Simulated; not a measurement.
# V_N in AlN (F-43m), charge +1

How does the lattice of AlN (F-43m) respond to V_N at charge +1, and which states lie at the filling edge? The model is a cell of 54 host atoms with 1 N taken out.

Main program and level: unnamed code; plane-wave PAW DFT, r2SCAN; relaxation and single points of a defect supercell at fixed charge in a uniform background.

### 1. Starting point

The cell holds 53 atoms: 27 Al and 26 N. Its edges and angles: a = 9.270 Å, b = 9.270 Å, c = 9.270 Å, α = 60.0°, β = 60.0°, γ = 60.0°. It derives from AlN (space group F-43m). Nearest the centre at fractional (0.417, 0.417, 0.417): Al27 at 1.89 Å, Al44 at 1.89 Å, Al28 at 1.89 Å, Al32 at 1.89 Å, N16 at 3.09 Å, N26 at 3.09 Å, N45 at 3.09 Å, N12 at 3.09 Å. The cell carries charge +1.

Coordinates:

```xyz
53
Lattice="0.0000 6.5546 6.5546 6.5546 0.0000 6.5546 6.5546 6.5546 0.0000" Properties=species:S:1:pos:R:3 pbc="T T T"
Al    0.0000    0.0000    0.0000
N     1.0924    1.0924    1.0924
Al    2.1849    2.1849    0.0000
N     3.2773    3.2773    1.0924
Al    4.3698    4.3698    0.0000
N     5.4622    5.4622    1.0924
Al    2.1849    0.0000    2.1849
N     3.2773    1.0924    3.2773
Al    4.3698    2.1849    2.1849
N     5.4622    3.2773    3.2773
Al    6.5546    4.3698    2.1849
N     7.6471    5.4622    3.2773
Al    4.3698    0.0000    4.3698
N     5.4622    1.0924    5.4622
Al    6.5546    2.1849    4.3698
N     7.6471    3.2773    5.4622
Al    8.7395    4.3698    4.3698
N     9.8320    5.4622    5.4622
Al    0.0000    2.1849    2.1849
N     1.0924    3.2773    3.2773
Al    2.1849    4.3698    2.1849
N     3.2773    5.4622    3.2773
Al    4.3698    6.5546    2.1849
N     5.4622    7.6471    3.2773
Al    2.1849    2.1849    4.3698
N     3.2773    3.2773    5.4622
Al    4.3698    4.3698    4.3698
Al    6.5546    6.5546    4.3698
N     7.6471    7.6471    5.4622
Al    4.3698    2.1849    6.5546
N     5.4622    3.2773    7.6471
Al    6.5546    4.3698    6.5546
N     7.6471    5.4622    7.6471
Al    8.7395    6.5546    6.5546
N     9.8320    7.6471    7.6471
Al    0.0000    4.3698    4.3698
N     1.0924    5.4622    5.4622
Al    2.1849    6.5546    4.3698
N     3.2773    7.6471    5.4622
Al    4.3698    8.7395    4.3698
N     5.4622    9.8320    5.4622
Al    2.1849    4.3698    6.5546
N     3.2773    5.4622    7.6471
Al    4.3698    6.5546    6.5546
N     5.4622    7.6471    7.6471
Al    6.5546    8.7395    6.5546
N     7.6471    9.8320    7.6471
Al    4.3698    4.3698    8.7395
N     5.4622    5.4622    9.8320
Al    6.5546    6.5546    8.7395
N     7.6471    7.6471    9.8320
Al    8.7395    8.7395    8.7395
N     9.8320    9.8320    9.8320
```

Known beforehand: the electronic dielectric constant, 4.64, and the static one, 8.52, computed on the host (DFPT, PBEsol, on the r2SCAN cell), and a cell off the functional's own equilibrium shifts the ionic part.

The cell's shortest repeat is 9.3 Å.

### 2. Relaxing the atoms, r2SCAN

Random displacements of about 0.05 Å break the site symmetry at the start, so that the relaxation can reach a distorted minimum if there is one. Forces are taken at one point at (¼, ¼, ¼). The cell holds 1 electron fewer than the neutral one, with a uniform background that keeps it neutral on the whole.

qp1.relax/input.yaml reads:

```yaml
crystal:
  lattice:
    - [0.0, 2.18487925, 2.18487925]
    - [2.18487925, 0.0, 2.18487925]
    - [2.18487925, 2.18487925, 0.0]
  atoms:
    - { symbol: Al, position: [0.0, 0.0, 0.0] }
    - { symbol: "N", position: [0.25, 0.25, 0.25] }
  supercell: [3, 3, 3]
  defects: [{ vacancy: 27 }]
total_charge: 1
basis:
  ecutwfc: 500
  xc_grid: 2
hamiltonian:
  xc: r2scan
kpoints:
  mp_grid: { grid: [1, 1, 1], shift: [0.25, 0.25, 0.25] }
scf:
  occupations: { method: fixed }
  max_iter: 60
output:
  forces: true
  charged_corrections: { epsilon: 4.64, static_epsilon: 8.52 }
relax:
  f_tol: 0.02
  max_steps: 80
  random_displacement: { amplitude: 0.05, seed: 1737 }
checkpoint:
  write: "../qp1.relax.run"
  compress: false
  write_wavefunctions: true
  write_every: 100000
```

Launch:

```console
> dft run input.yaml --threads 4 --pin off --max-ram 7536MiB --backend cpu --events-out ev --progress --plain --runs-dir out
```

Numbers of over 12 decimals in the logs are rounded to 6 here.

The log of the run:

```text
[... repeated set-up lines and file paths are left out, and long positions are rounded to six places ...]
Engine: dft, aarch64-unknown-linux-gnu
Pseudopotentials: kind: paw
Pseudopotential: Al, paw, valence charge 3, recommended cutoff 500 eV (meta_gga), Al.paw
Pseudopotential: N, paw, valence charge 5, recommended cutoff 500 eV (meta_gga), N.paw
Functional definition: r2SCAN
  parameter k0 = 0.174
  parameter k1 = 0.065
  parameter a1 = 4.9479
  exchange = r2scan_x(k0 = k0, k1 = k1, a1 = a1)
  correlation = r2scan_c
Crystal: 53 atoms, lattice volume = 563.217 Å³
Basis set: ecut = 500 eV, 14331 PW (Γ), exchange–correlation on 144×144×144 points (8 copies of the dense FFT grid, shifted against one another)
Bands: 158, of which v1, the nominal top of the filled ones, is band 105 counted from 1 (104 counted from 0)
Symmetry: 1 space group operations
k-points: 1
Non-local potential: Al, projectors of the file, l = 0: 2, l = 1: 2, l = 2: 1
Non-local potential: N, projectors of the file, l = 0: 2, l = 1: 2, l = 2: 1
PAW form: soft (Blöchl's): semilocal exchange-correlation on the pseudo side does not see the compensation charge
PAW frozen core: Al, regenerated for the run's functional (the file was generated under x = pbe(κ = 0.804, μ = 0.219515), c = pbe(β = 0.066725))
PAW frozen core: N, regenerated for the run's functional (the file was generated under x = pbe(κ = 0.804, μ = 0.219515), c = pbe(β = 0.066725))
PAW one-centre angular grid: Al, 302 points (default); XC on 160 Gauss nodes
PAW one-centre angular grid: N, 302 points (default); XC on 160 Gauss nodes
Initial density: superposition of atomic densities (neutral atoms scaled as one to the charged cell's electrons: chi_scale 0, normalization atom), corrected by the library's trained network
Initial wavefunctions: pseudopotential atomic-orbital guess
Functional: x = r2scan, c = r2scan; τ floored in thin density (d = 2e-4 eV/Å³)
SCF iter   1: F=—  HF=-24682.341721 eV  |F-HF|=—  |Δ(HF+E_count)|=         —  Δρ=1.49e-2  dr2=2.12e0  dr2_τ=4.63e0  ethr=1.77e-3  ⟨swp⟩=4.0  Hψ=549  notcnv=0  defer=51
preconditioner: auto → Resta (q_TF=auto, 2.315 Å⁻¹)  ε∞=3.6  [insulator: Δε(μ)=4.078 eV  Ē_g=14.076 eV  n_scr=112 (ndim 8)  ℏωp=22.7 eV  f_vac=0.000  ε∞_Penn≈3.6]
SCF iter   2: F=—  HF=-24683.740766 eV  |F-HF|=—  |Δ(HF+E_count)|=    1.40e0  Δρ=6.68e-3  dr2=3.11e-1  dr2_τ=2.65e-2  ethr=1.01e-3  ⟨swp⟩=2.0  Hψ=262  notcnv=0  defer=50
SCF iter   3: F=—  HF=-24683.688922 eV  |F-HF|=—  |Δ(HF+E_count)|=   5.18e-2  Δρ=2.49e-3  dr2=3.20e-2  dr2_τ=1.92e-3  ethr=1.48e-4  ⟨swp⟩=3.0  Hψ=194  notcnv=0  defer=51
SCF iter   4: F=—  HF=-24683.684703 eV  |F-HF|=—  |Δ(HF+E_count)|=   4.22e-3  Δρ=4.72e-4  dr2=1.15e-3  dr2_τ=1.43e-4  ethr=1.52e-5  ⟨swp⟩=3.0  Hψ=194  notcnv=0  defer=51
SCF iter   5: F=—  HF=-24683.684725 eV  |F-HF|=—  |Δ(HF+E_count)|=   2.11e-5  Δρ=2.22e-4  dr2=2.66e-4  dr2_τ=4.73e-5  ethr=5.47e-7  ⟨swp⟩=2.0  Hψ=272  notcnv=0  defer=51
SCF iter   6: F=—  HF=-24683.684722 eV  |F-HF|=—  |Δ(HF+E_count)|=   2.03e-6  Δρ=4.80e-5  dr2=1.01e-5  dr2_τ=6.81e-7  ethr=1.27e-7  ⟨swp⟩=2.0  Hψ=216  notcnv=0  defer=51
SCF iter   7: F=-24683.684731 eV  HF=-24683.684732 eV  |F-HF|=2.63e-7  |Δ(HF+E_count)|=   9.15e-6  Δρ=1.40e-5  dr2=1.11e-6  dr2_τ=1.27e-7  ethr=4.76e-9  ⟨swp⟩=4.0  Hψ=373  notcnv=0
SCF 1 converged in 7 iterations: F = -24683.684731 eV  dr2 = 1.11e-6
  greatest PAW one-centre occupation: 0.799 electrons in one spin orbital (limit 2), on the N atom at site 38 (counted from 0), in its partial waves of l = 0
relax step   1: F+E_penalty+E_count = -24683.68473137 eV  Δ(F+E_penalty+E_count) = +0.000e0 eV  max|allowed force component| = 1.826e0 eV/Å  Δτ_max = 0.0000 Å  (7 SCF iters, dr2 threshold 1.00e-5 eV, accepted)
[... the SCF cycles and remarks between the steps are left out from here to the last step ...]
relax step   2: F+E_penalty+E_count = -24684.90112561 eV  Δ(F+E_penalty+E_count) = -1.216e0 eV  max|allowed force component| = 1.103e0 eV/Å  Δτ_max = 0.1051 Å  (6 SCF iters, dr2 threshold 1.00e-4 eV, accepted)
relax step   3: F+E_penalty+E_count = -24685.32038497 eV  Δ(F+E_penalty+E_count) = -4.193e-1 eV  max|allowed force component| = 1.008e-1 eV/Å  Δτ_max = 0.0456 Å  (5 SCF iters, dr2 threshold 7.61e-5 eV, accepted)
relax step   4: F+E_penalty+E_count = -24685.32231420 eV  Δ(F+E_penalty+E_count) = -1.929e-3 eV  max|allowed force component| = 3.705e-2 eV/Å  Δτ_max = 0.0138 Å  (5 SCF iters, dr2 threshold 6.35e-7 eV, accepted)
relax step   5: F+E_penalty+E_count = -24685.32176230 eV  Δ(F+E_penalty+E_count) = +5.519e-4 eV  max|allowed force component| = 4.294e-2 eV/Å  Δτ_max = 0.0036 Å  (6 SCF iters, rejected (line search))
SCF iter   1: F=—  HF=-24685.323328 eV  |F-HF|=—  |Δ(HF+E_count)|=         —  Δρ=2.70e-4  dr2=4.39e-4  dr2_τ=1.26e-3  ethr=2.14e-6  ⟨swp⟩=4.0  Hψ=315  notcnv=0  defer=50
SCF iter   2: F=—  HF=-24685.323211 eV  |F-HF|=—  |Δ(HF+E_count)|=   1.18e-4  Δρ=1.45e-4  dr2=1.30e-4  dr2_τ=1.51e-6  ethr=2.09e-7  ⟨swp⟩=1.0  Hψ=166  notcnv=0  defer=47
SCF iter   3: F=—  HF=-24685.323171 eV  |F-HF|=—  |Δ(HF+E_count)|=   3.98e-5  Δρ=2.60e-5  dr2=2.32e-6  dr2_τ=3.40e-7  ethr=6.21e-8  ⟨swp⟩=2.0  Hψ=201  notcnv=0  defer=47
SCF iter   4: F=—  HF=-24685.322938 eV  |F-HF|=—  |Δ(HF+E_count)|=   2.32e-4  Δρ=1.07e-5  dr2=5.97e-7  dr2_τ=9.75e-8  ethr=1.10e-9  ⟨swp⟩=2.0  Hψ=215  notcnv=0  defer=47
SCF iter   5: F=-24685.322938 eV  HF=-24685.322938 eV  |F-HF|=1.28e-8  |Δ(HF+E_count)|=   3.26e-8  Δρ=2.70e-6  dr2=4.76e-8  dr2_τ=5.02e-9  ethr=4.76e-11  ⟨swp⟩=2.0  Hψ=481  notcnv=0
SCF 6 converged in 5 iterations: F = -24685.322938 eV  dr2 = 4.76e-8
relax step   6: F+E_penalty+E_count = -24685.32293835 eV  Δ(F+E_penalty+E_count) = -6.241e-4 eV  max|allowed force component| = 4.815e-3 eV/Å  Δτ_max = 0.0018 Å  (5 SCF iters, accepted)
NSCF: frozen V_eff on 1 k-points
the band table was solved once a step of the walk had ended and its energy, with any forces and stress, was formed, with the checks that follow a solve (939 applications of the Hamiltonian). They found nothing against the state; [...]
iter 1 solved again at ethr=2.27e-11 eV; its pass at ethr=3.10e-3 eV (dr2=4.77e-8 eV) is discarded
SCF iter   1: F=—  HF=-24685.322938 eV  |F-HF|=—  |Δ(HF+E_count)|=         —  Δρ=2.70e-6  dr2=4.76e-8  dr2_τ=5.02e-9  ethr=2.27e-11  ⟨swp⟩=1.0  Hψ=440  notcnv=0
SCF iter   2: F=-24685.322938 eV  HF=-24685.322938 eV  |F-HF|=2.41e-9  |Δ(HF+E_count)|=   4.03e-9  Δρ=1.30e-6  dr2=1.16e-8  dr2_τ=6.06e-10  ethr=2.27e-11  ⟨swp⟩=3.0  Hψ=370  notcnv=0
SCF 7 converged in 2 iterations: F = -24685.322938 eV  dr2 = 1.16e-8
NSCF: frozen V_eff on 1 k-points
the band table was solved once a step of the walk had ended and its energy, with any forces and stress, was formed, with the checks that follow a solve (631 applications of the Hamiltonian). They found nothing against the state; [...]
SCF converged after 2 iterations
Free energy (F): -24685.322938 eV
Harris-Foulkes:  -24685.322938 eV  (|F-HF|=2.41e-9)
Internal energy: -24685.322938 eV  (E = F + TS)
E sigma→0 (E₀):  -24685.322938 eV
Fermi energy:    6.927893 eV
--- Per-component energies (eV) ---
  E_band       = 287.312261
  E_kinetic    = 4186.086326
  E_local      = -6081.549903  (includes V_loc(G=0)·N_el)
  E_nonlocal   = 1417.415417
  E_hartree    = 2162.969948
  E_xc         = -2595.549447
  E_vxc        = -3112.979831  (∫ρ·V_xc dr)
  E_paw        = -16136.520461  (= ΣΔE_a)
  E_vpaw       = -614.295034  (= ΣTr[D̂ρ^β])
  E_aug_tail   = 0.000424  (compensation charges beyond the density's cutoff)
  E_vtau       = 166.694936  (kinetic-family band-sum trace: ∫τ·v_τ [+ j·A + Jᵃ·Aᵃ] dr)
  E_ewald      = -7635.783645
  E_core_change = -2.391597  (= ΣΔE_core)
  E_smearing   = -0.000000  (= −TS)
  E_closure    = 0.000000  (closes the sum)
  E_deformation_potential = 17.003567  (in the stress; not in F)
  Σ components = -24685.322938   (vs F -24685.322938, Δ=0.00e0)
--- Forces (eV/Å), atoms counted from 1 ---
  atom   1  Al     0.00222254     0.00305090     0.00164308
  atom   2  N     -0.00085260     0.00044388    -0.00053129
  [... 13 atoms left out ...]
  atom  16  N     -0.00099274     0.00186881     0.00134603
  [... 7 atoms left out ...]
  atom  24  N      0.00010302     0.00099766     0.00229348
  [... 1 atom left out ...]
  atom  26  N      0.00200008     0.00023008     0.00108348
  atom  27  Al     0.00328913     0.00495844     0.00257471
  atom  28  Al     0.00159645    -0.00208184    -0.00237980
  atom  29  N     -0.00088014     0.00001204     0.00178553
  [... 1 atom left out ...]
  atom  31  N     -0.00055879     0.00196460     0.00074021
  atom  32  Al     0.00211075    -0.00297505    -0.00293920
  atom  33  N     -0.00083707     0.00002046     0.00314233
  [... 10 atoms left out ...]
  atom  44  Al    -0.00080809     0.00187300     0.00120235
  [... 9 atoms left out ...]
  max |Σ_I F_I| component: 2.99e-2 eV/Å
--- Charged-cell corrections in eV (Makov–Payne, q = +1.000 e, ε = 8.520) ---
  F (periodic)     = -24685.322938  (uncorrected; the corrections below are reported, never added to it)
  E_corr1          = +0.295549  (monopole, q²α_M/2εL)
  F Makov-Payne    = -24685.027389  (F + E_corr1; no measured alignment; for a localised charge, not one spread in a band: unchecked)
  no potential alignment in this run, which stands beside a crystal: run the host's input off dft write-host-input, and read the two finished runs by dft place-levels (neither reads a slab, a wire or a sheet, whose cell leaves a vacuum)
--- Band table (eV) ---
  k-point 0: bands = ["-8.9836", "-8.2661", "-7.9034", "-7.9034", [... 150 left out ...] "17.7262", "17.7262", "18.2025", "18.2039"]
--- Relaxed structure (6 steps of the walk, 5 accepted, 0 SCFs on fresh bases) ---
  F+E_penalty+E_count = -24685.32293835 eV   max|allowed force component| = 4.815e-3 eV/Å
  atoms:
    - { symbol: Al, position: [-0.000253, -0.000187, -9.184112343832917e-5] }
    - { symbol: N, position: [0.083451, 0.083574, 0.083645] }
    [... 13 atoms left out ...]
    - { symbol: N, position: [0.083537, 0.749081, 0.417461] }
    [... 7 atoms left out ...]
    - { symbol: N, position: [0.417320, 0.083582, 0.749164] }
    [... 1 atom left out ...]
    - { symbol: N, position: [0.417041, 0.417083, 0.084008] }
    - { symbol: Al, position: [0.330210, 0.330251, 0.330356] }
    - { symbol: Al, position: [0.330536, 0.330548, 0.675525] }
    - { symbol: N, position: [0.417102, 0.417177, 0.749507] }
    [... 1 atom left out ...]
    - { symbol: N, position: [0.417300, 0.749077, 0.083667] }
    - { symbol: Al, position: [0.330535, 0.675413, 0.330632] }
    - { symbol: N, position: [0.417090, 0.749385, 0.417280] }
    [... 10 atoms left out ...]
    - { symbol: Al, position: [0.675262, 0.330621, 0.330691] }
    [... 9 atoms left out ...]
```

Elapsed: 50 s, on 4 threads of Arm Neoverse V1, shared host; peak memory 1.1 GiB; 3.2 min of CPU time.

Step by step:

```csv
step,energy less that of the first step (eV),largest force component (eV/Å)
1,0.0000,1.8264
2,-1.2164,1.1034
3,-1.6357,0.1008
4,-1.6376,0.0371
5,-1.6370,0.0429
6,-1.6382,0.0048
```

Relaxation step 5 was tried and not accepted.

The atoms that moved most (Å, from the sites as typed, ahead of the random displacement, the mean shift of all atoms taken out):

| atom | dx | dy | dz | length |
| --- | --- | --- | --- | --- |
| Al27 | -0.042 | -0.041 | -0.042 | 0.072 |
| Al28 | 0.038 | 0.038 | -0.038 | 0.066 |
| Al32 | 0.038 | -0.038 | 0.038 | 0.065 |
| Al44 | -0.037 | 0.038 | 0.038 | 0.065 |
| Al30 | -0.002 | -0.012 | -0.003 | 0.012 |
| Al38 | -0.012 | -0.003 | -0.001 | 0.012 |
| Al42 | -0.012 | -0.001 | -0.003 | 0.012 |
| Al23 | -0.002 | -0.003 | -0.012 | 0.012 |

The largest force component ends at 0.0048 eV/Å, within the tolerance of 0.02 eV/Å. The energy fell by 1.64 eV, counted from the randomly displaced start.

Neighbours of the ideal centre at the end:

| atom | distance (Å) |
| --- | --- |
| Al44 | 1.957 |
| Al32 | 1.958 |
| Al28 | 1.959 |
| Al27 | 1.962 |
| N26 | 3.080 |
| N10 | 3.081 |
| N22 | 3.081 |
| N43 | 3.083 |
| N39 | 3.084 |
| N31 | 3.084 |
| N16 | 3.085 |
| N24 | 3.085 |
| N12 | 3.085 |
| N45 | 3.089 |
| N33 | 3.089 |
| N29 | 3.090 |

[end of part 1 of 2]

[Logs are printed without paths, hosts, clocks, repeated set-up lines and the standing remarks that a program may print on its own settings, such as how far it seeks lower states.]

[Hosts, paths, dates, database ids (printed as entryN), source tags and the programs' standing remarks are cut or masked in the printed files.]

[A defect's name tells the site on which it was built; relaxed atoms can leave that site.]

[For some hosts the program warned that the k-mesh of the response run may be too coarse for force constants and the static dielectric constant; such warnings are not shown here.]
